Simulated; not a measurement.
Rows from a G0W0 calculation on SrHfO3 (Pm-3m) (G0W0 on LDA+U, plane waves, PAW; PAW set soft_1; 4×4×4 mesh, 290 empty bands, screening to 150 eV, PAW set soft_1 files), in eV. Spin-orbit coupling is left out.

| row | k | band | start | Σx | Σc at the solution | Vxc |
| --- | --- | --- | --- | --- | --- | --- |
| A | (0.000, 0.000, 0.250) | c2 | 15.859 | -9.142 | -4.440 | -13.126 |
| B | (-0.500, -0.500, -0.500) | v1 | 10.433 | -25.848 | 4.325 | -20.713 |
| C | (-0.500, -0.500, -0.500) | c1 | 16.306 | -7.618 | -4.561 | -13.511 |
| D | (0.000, 0.000, 0.250) | v1 | 9.965 | -27.594 | 4.472 | -22.245 |
| E | (0.000, 0.000, 0.250) | c1 | 15.730 | -8.370 | -4.190 | -13.742 |

Give the quasiparticle energies and the shift of each level.

The quasiparticle equation reads E = start + Σx + Σc(E) − Vxc.

| row | E (eV) | shift (eV) |
| --- | --- | --- |
| A | 15.403 | −0.456 |
| B | 9.623 | −0.810 |
| C | 17.638 | +1.332 |
| D | 9.088 | −0.877 |
| E | 16.912 | +1.182 |

Limits: not at the basis limit; no spin-orbit coupling; coarse k mesh.

Wall times in the study that this comes from, which may hold more runs than are used here (G0W0, SrHfO3, 5 atoms, 290 empty bands, screening cutoff 150 eV, contour deformation), all on 1 × NVIDIA H100 80GB HBM3 (shared by up to 3 runs) with 4 threads of AMD EPYC 7R13 (Zen 3), shared host:

| level | k-mesh | cutoff | runs | wall time |
| --- | --- | --- | --- | --- |
| LDA | 4×4×4 | 420 eV | 1 | 14 s |
| screened hybrid | 4×4×4 | 420 eV | 5 | 24 to 30 s each |
| LDA+U | 4×4×4 | 420 eV | 3 | 13 to 14 s each |
| LDA | 2×2×2 | 420 eV | 1 | 8.9 s |
| LDA | 2×2×2 | 930 eV | 1 | 9.8 s |
| LDA | 2×2×2 | 1142.9 eV | 1 | 6.6 s |
| LDA | 2×2×2 | 3630 eV | 1 | 18 s |

[Runs of the session that timed out or met a known fault of the program may be left out.]

[Cells called generated may have been cut or substituted from an entry of the Crystallography Open Database or the Materials Project.]

[Hosts, paths, dates, database ids (printed as entryN), source tags and the programs' standing remarks are cut or masked in the printed files.]
